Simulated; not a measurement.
# HfO2 (P2_1/c): Mg_Hf, q = +1

Wanted: the geometry of Mg_Hf at charge +1 in HfO2 (P2_1/c), and the states that it brings. We take a cell of 96 host atoms with 1 Hf taken out and 1 Mg put in.

Calculated with an electronic-structure code; plane-wave PAW DFT, r2SCAN; relaxation and single points of a defect supercell at fixed charge in a uniform background.

**1. The starting structure**

The cell holds 96 atoms: 31 Hf, 64 O and 1 Mg. Cell: a = 10.229 Å, b = 10.363 Å, c = 10.593 Å, α = 90.0°, β = 99.5°, γ = 90.0°. It derives from HfO2 (space group P2_1/c). Nearest the centre at fractional (0.638, 0.521, 0.604): Mg88 at 0.00 Å, O93 at 2.04 Å, O22 at 2.05 Å, O68 at 2.14 Å, O84 at 2.14 Å, O91 at 2.16 Å, O53 at 2.24 Å, O90 at 2.25 Å. The cell carries charge +1.

Screening for the image-charge correction: ε∞ = principal values (4.68, 5.06, 5.10), ε0 = principal values (15.30, 19.46, 21.76), computed on the host (DFPT, PBEsol, on the r2SCAN cell), and a cell off the functional's own equilibrium shifts the ionic part.

The cell's shortest repeat is 10.2 Å.

Spin is on, and the cell's moment is fixed at 1 μB.

**2. Relaxation, r2SCAN**

Each atom starts 0.05 Å or so off its site in a random direction. Forces are taken at one point at (¼, ¼, ¼). The cell holds 1 electron fewer than the neutral one, with a uniform background that keeps it neutral on the whole. The electron count is odd, so at least one spin is unpaired; this run locks the moment at 1 μB.

Input file qp1_M1.relax/input.yaml:

```yaml
crystal:
  lattice:
    - [5.11472524, 0.0, 0.00439096]
    - [0.0, 5.18131434, 0.0]
    - [-0.8752188, 0.0, 5.22383757]
  atoms:
    - { symbol: Hf, position: [0.27617734, 0.45817284, 0.70826142] }
    - { symbol: Hf, position: [0.72382266, 0.95817284, 0.79173858] }
    - { symbol: Hf, position: [0.72382266, 0.54182716, 0.29173858] }
    - { symbol: Hf, position: [0.27617734, 0.04182716, 0.20826142] }
    - { symbol: O, position: [0.44799697, 0.74237157, 0.97842192] }
    - { symbol: O, position: [0.55200303, 0.24237157, 0.52157808] }
    - { symbol: O, position: [0.55200303, 0.25762843, 0.02157808] }
    - { symbol: O, position: [0.44799697, 0.75762843, 0.47842192] }
    - { symbol: O, position: [0.06994267, 0.33347536, 0.34426322] }
    - { symbol: O, position: [0.93005733, 0.83347536, 0.15573678] }
    - { symbol: O, position: [0.93005733, 0.66652464, 0.65573678] }
    - { symbol: O, position: [0.06994267, 0.16652464, 0.84426322] }
  supercell: [2, 2, 2]
  defects: [{ substitution: { at: 87, symbol: Mg } }]
total_charge: 1
basis:
  ecutwfc: 500
  xc_grid: 2
hamiltonian:
  xc: r2scan
  pseudopotentials: { kind: paw, paw: { folder: soft_1 } }
kpoints:
  mp_grid: { grid: [1, 1, 1], shift: [0.25, 0.25, 0.25] }
magnetization:
  spin_polarized: true
  initial_magnetization: 1
  spin_locking: { lock_magnetization: hard }
scf:
  occupations: { method: fixed }
  max_iter: 100
output:
  forces: true
  charged_corrections:
    epsilon: [[5.04, 0.0, 0.14], [0.0, 5.06, 0.0], [0.14, 0.0, 4.74]]
    static_epsilon: [[21.35, 0.0, 1.58], [0.0, 19.46, 0.0], [1.58, 0.0, 15.71]]
relax:
  f_tol: 0.02
  max_steps: 80
  random_displacement: { amplitude: 0.05, seed: 5967 }
checkpoint:
  write: "../qp1_M1.relax.run"
  compress: false
  write_wavefunctions: true
  write_every: 100000
```

Command:

```
dft run input.yaml --threads 32 --pin off --max-ram 56524MiB --backend cuda --events-out ev --progress --plain --runs-dir out --max-vram 78GiB
```

What it wrote:

```text
Warning: This run holds its total moment fixed (magnetization.spin_locking.lock_magnetization: hard) and mixes its density by anderson or broyden (scf.mixing.algorithm, typed or taken by auto). Slabs  [...]
Engine: dft, aarch64-unknown-linux-gnu
[...]
Pseudopotential: Hf, paw, valence charge 26, recommended cutoff 500 eV (meta_gga), soft_1/Hf.paw
Pseudopotential: O, paw, valence charge 6, recommended cutoff 500 eV (meta_gga), soft_1/O.paw
Pseudopotential: Mg, paw, valence charge 10, recommended cutoff 500 eV (meta_gga), soft_1/Mg.paw
Functional definition: r2SCAN
[...]
Crystal: 96 atoms, lattice volume = 1107.655 Å³
Basis set: ecut = 500 eV, 28081 PW (Γ), exchange–correlation on 150×160×160 points (8 copies of the dense FFT grid, shifted against one another)
Bands: 720, of which v1, the nominal top of the filled ones, is band 600 counted from 1 (599 counted from 0)
[...]
spin=Collinear: Resta preconditioning applied to the charge; magnetization (m = ρ↑ − ρ↓) channel mixes plain (no charge-response kernel on spin).
SCF iter   2: F=—  HF=-526268.795602 eV  |F-HF|=—  |Δ(HF+E_count)|=    1.19e1  Δρ=3.38e-2 (↑3.36e-2 ↓3.38e-2)  dr2=4.47e1  dr2_τ=6.43e-1  dr2_m=2.46e-2  M=1.000 μB ∫|m|=1.264 μB  β_m=1.20  ethr=3.10e- [...]
[...]
SCF 1 converged in 33 iterations: F = -526263.195471 eV  dr2 = 3.40e-7
[...]
SCF 5 converged in 9 iterations: F = -526265.553829 eV  dr2 = 7.09e-5
[...]
SCF 6 converged in 8 iterations: F = -526265.727684 eV  dr2 = 3.71e-5
[...]
SCF 10 converged in 12 iterations: F = -526265.738718 eV  dr2 = 3.06e-8
[...]
SCF 11 converged in 11 iterations: F = -526265.739174 eV  dr2 = 5.65e-8
[...]
SCF 12 converged in 2 iterations: F = -526265.739174 eV  dr2 = 2.71e-8
[...]
```

Run time: 38 s. Hardware: 1 × NVIDIA GB200 with 32 threads of Arm Neoverse V2, shared host; peak memory 4.1 GiB; 1.7 min of CPU time.

Relaxation path:

| step | energy less that of the first step (eV) | largest force component (eV/Å) |
| --- | --- | --- |
| 1 | 0.0000 | 1.9996 |
| 2 | -1.6881 | 1.0213 |
| 3 | -2.2257 | 1.5552 |
| 4 | -2.2874 | 0.8585 |
| 5 | -2.3584 | 0.8585 |
| 6 | -2.5322 | 0.1012 |
| 7 | -2.5382 | 0.0531 |
| 8 | -2.5411 | 0.0278 |
| 9 | -2.5424 | 0.0281 |
| 10 | -2.5432 | 0.0206 |
| 11 | -2.5437 | 0.0164 |

The atoms that moved most (Å, from the sites as typed, ahead of the random displacement, the mean shift of all atoms taken out):

| atom | dx | dy | dz | length |
| --- | --- | --- | --- | --- |
| Mg88 | 0.005 | -0.142 | -0.085 | 0.165 |
| O90 | 0.050 | 0.082 | 0.077 | 0.123 |
| O46 | 0.046 | -0.092 | -0.023 | 0.105 |
| O93 | -0.037 | -0.094 | 0.023 | 0.104 |
| Hf87 | -0.042 | -0.071 | -0.011 | 0.084 |
| O84 | -0.051 | 0.065 | -0.005 | 0.083 |
| Hf39 | -0.064 | 0.019 | -0.006 | 0.067 |
| O22 | -0.012 | -0.055 | -0.028 | 0.063 |

The largest force component ends at 0.0164 eV/Å, within the tolerance of 0.02 eV/Å. The energy fell by 2.54 eV, counted from the randomly displaced start.

Neighbours of Mg88 at the end:

| atom | distance (Å) |
| --- | --- |
| O22 | 2.017 |
| O93 | 2.140 |
| O68 | 2.142 |
| O53 | 2.152 |
| O84 | 2.163 |
| O91 | 2.233 |
| O90 | 2.496 |
| Hf2 | 3.210 |

**3. Single point**

Defect states can disperse in a cell of this size, so the energy is taken again at a 2×2×2 shifted mesh, on the relaxed structure. This run also reports how far each state near the gap is spread, and the spin density at the nuclei.

The sampling is now a 2×2×2 shifted mesh.

Input file qp1_M1.point/input.yaml:

```yaml
crystal:
  checkpoint: "../qp1_M1.relax.run"
  host: checkpoint
total_charge: 1
basis:
  ecutwfc: 500
  xc_grid: 2
hamiltonian:
  xc: r2scan
  pseudopotentials: { kind: paw, paw: { folder: soft_1 } }
kpoints:
  mp_grid: { grid: [2, 2, 2], shift: [0.5, 0.5, 0.5] }
magnetization:
  spin_polarized: true
  initial_magnetization: 1
  spin_locking: { lock_magnetization: hard }
scf:
  occupations: { method: fermi_dirac, width: 0.01 }
  max_iter: 100
output:
  forces: true
  eigenvalues: true
  charged_corrections:
    epsilon: [[5.04, 0.0, 0.14], [0.0, 5.06, 0.0], [0.14, 0.0, 4.74]]
    static_epsilon: [[21.35, 0.0, 1.58], [0.0, 19.46, 0.0], [1.58, 0.0, 15.71]]
    defect_position: [0.638089, 0.520914, 0.604131]
  eigenstates: { localisation: true }
  populations: true
  efg: {}
checkpoint:
  read: "../qp1_M1.relax.run"
  write: "../qp1_M1.point.run"
  compress: false
  write_wavefunctions: false
  write_every: 100000
```

What it wrote:

```text
[...]
crystal.checkpoint: the structure is that of <dir>, a `relax` run, at its step 11: its result, under r2scan at a charge of 1 e; 96 atoms read, 0 with a starting moment; crystal.structure_sha256 for th [...]
Hf: output.efg is read without spin–orbit coupling, which moves field gradients at and beside such atoms by some per cent and up to a factor of two; PAW files take it under magnetization.noncollinear  [...]
[...]
Crystal: 96 atoms, lattice volume = 1107.655 Å³
Basis set: ecut = 500 eV, 28081 PW (Γ), exchange–correlation on 150×160×160 points (8 copies of the dense FFT grid, shifted against one another)
Bands: 720, of which v1, the nominal top of the filled ones, is band 600 counted from 1 (599 counted from 0)
[...]
k-points: 4 of 8 (time reversal used)
[...]
SCF 1 converged in 11 iterations: F = -526265.730045 eV  dr2 = 6.09e-8
[...]
SCF converged after 11 iterations
[...]
--- Löwdin populations: 96 sites ---
[...]
spilling = 0.002707 (of n_electrons = 1199.000000)
[...]
```

The job ended after 20 s (1 × NVIDIA GB200 with 32 threads; peak memory 5.2 GiB; 4.5 min of CPU time).

Under r2SCAN at a 2×2×2 shifted mesh the largest force component on this structure is 0.04 eV/Å.

States next to the filling edge at the first k-point, on the run's own zero (eigenstates.tsv). The participation number counts the atoms that a state is spread over, of 96; bands count from 0.

| spin | band | energy (eV) | occupation | participation | largest share on | share |
| --- | --- | --- | --- | --- | --- | --- |
| down | 593 | 11.889 | 1.00 | 33.7 | O90 | 0.10 |
| down | 594 | 11.903 | 1.00 | 37.1 | O22 | 0.06 |
| down | 595 | 11.932 | 1.00 | 37.7 | O84 | 0.07 |
| down | 596 | 11.984 | 1.00 | 31.5 | O84 | 0.08 |
| down | 597 | 12.028 | 1.00 | 19.6 | O84 | 0.16 |
| down | 598 | 12.073 | 1.00 | 30.4 | O22 | 0.11 |
| down | 599 | 12.276 | 0.00 | 27.5 | O22 | 0.09 |
| down | 600 | 12.316 | 0.00 | 32.4 | O94 | 0.05 |
| down | 601 | 17.147 | 0.00 | 52.0 | Hf4 | 0.04 |
| down | 602 | 17.195 | 0.00 | 51.8 | Hf64 | 0.05 |
| down | 603 | 17.298 | 0.00 | 61.7 | Hf27 | 0.03 |
| up | 594 | 11.832 | 1.00 | 40.0 | O22 | 0.05 |
| up | 595 | 11.861 | 1.00 | 27.0 | O84 | 0.13 |
| up | 596 | 11.898 | 1.00 | 13.2 | O90 | 0.24 |
| up | 597 | 11.938 | 1.00 | 27.5 | O84 | 0.12 |
| up | 598 | 12.014 | 1.00 | 33.4 | O84 | 0.07 |
| up | 599 | 12.067 | 1.00 | 33.9 | O36 | 0.05 |
| up | 600 | 12.819 | 0.00 | 2.3 | O93 | 0.65 |
| up | 601 | 17.149 | 0.00 | 51.9 | Hf4 | 0.04 |
| up | 602 | 17.200 | 0.00 | 53.1 | Hf64 | 0.04 |
| up | 603 | 17.297 | 0.00 | 61.9 | Hf27 | 0.03 |
| up | 604 | 17.445 | 0.00 | 57.4 | Hf37 | 0.04 |

Under r2SCAN at the first k-point of a 2×2×2 shifted mesh, the highest filled state is spin down, spread over 30 of 96 atoms, and the lowest empty one, 0.20 eV above it, is spin down, spread over 28 of 96 atoms.

The largest moments in the atoms' spheres: O93 -0.67, O22 0.11, O11 0.08, O94 0.07, O23 0.07, O69 0.07 μB.

From the caveats of place-levels on the r2SCAN run of this state at a 2×2×2 shifted mesh, each cut to its opening words:

- charge +1 (1 μB): it parts from the run at its places by a charge that spreads by about 4 Å along one vector (1.7 Å or more is wide), by its potential at epsilon [[5.04, 0, [...]
- charge +1 (1 μB): its displacements don't fall off away from the defect: farther atoms stand 0.017 Å off the host's places
- charge +1 (1 μB): flagged: stability check not made

**4. Outcome**

```
charge                                                                 : +1
total moment                                                           : 1.00 μB, locked in the input
energy gained in the first finished relaxation of this state as set up : 2.54 eV, from the randomly displaced start
largest displacement from the ideal sites                              : 0.17 Å
neighbours of Mg88                                                     : O 2.02, O 2.14, O 2.14, O 2.15, O 2.16, O 2.23 Å
move of Mg88 off its site                                              : 0.17 Å
highest filled state at the first k-point                              : spin down, spread over 30 of 96 atoms
lowest empty state at the first k-point                                : 0.20 eV above it, spin down, spread over 28 of 96 atoms
largest moment in an atom's sphere                                     : -0.67 μB on O93
```

What this shows: At charge +1 the cell relaxes by 2.54 eV from its start (a figure that depends in part on that start) in its first finished relaxation; after the last one (r2SCAN) atoms stand up to 0.17 Å from the ideal sites; at the first k-point the highest filled state is spread over 30 of 96 atoms and the lowest empty one lies 0.20 eV above it. place-levels (r2SCAN) holds charge +1 at 3 μB (lowest) and 1 μB (0.00 eV over the lowest), and puts (+1/0) at -0.06 eV (with band filling) above the valence top, with a gap of 4.60 eV. The energy fell by 2.544 eV from the randomly displaced start; against the sites as typed, Mg88 ends farthest off, by 0.17 Å, once the mean shift is taken out. Limits: r2SCAN makes the gap too small and tends to spread out bound carriers; spin–orbit coupling, which can matter with heavy atoms, is left out.

[Logs are printed without paths, hosts, clocks, repeated set-up lines and the standing remarks that a program may print on its own settings, such as how far it seeks lower states.]

[Hosts, paths, dates, database ids (printed as entryN), source tags and the programs' standing remarks are cut or masked in the printed files.]

[A defect's name tells the site on which it was built; relaxed atoms can leave that site.]

[For some hosts the program warned that the k-mesh of the response run may be too coarse for force constants and the static dielectric constant; such warnings are not shown here.]
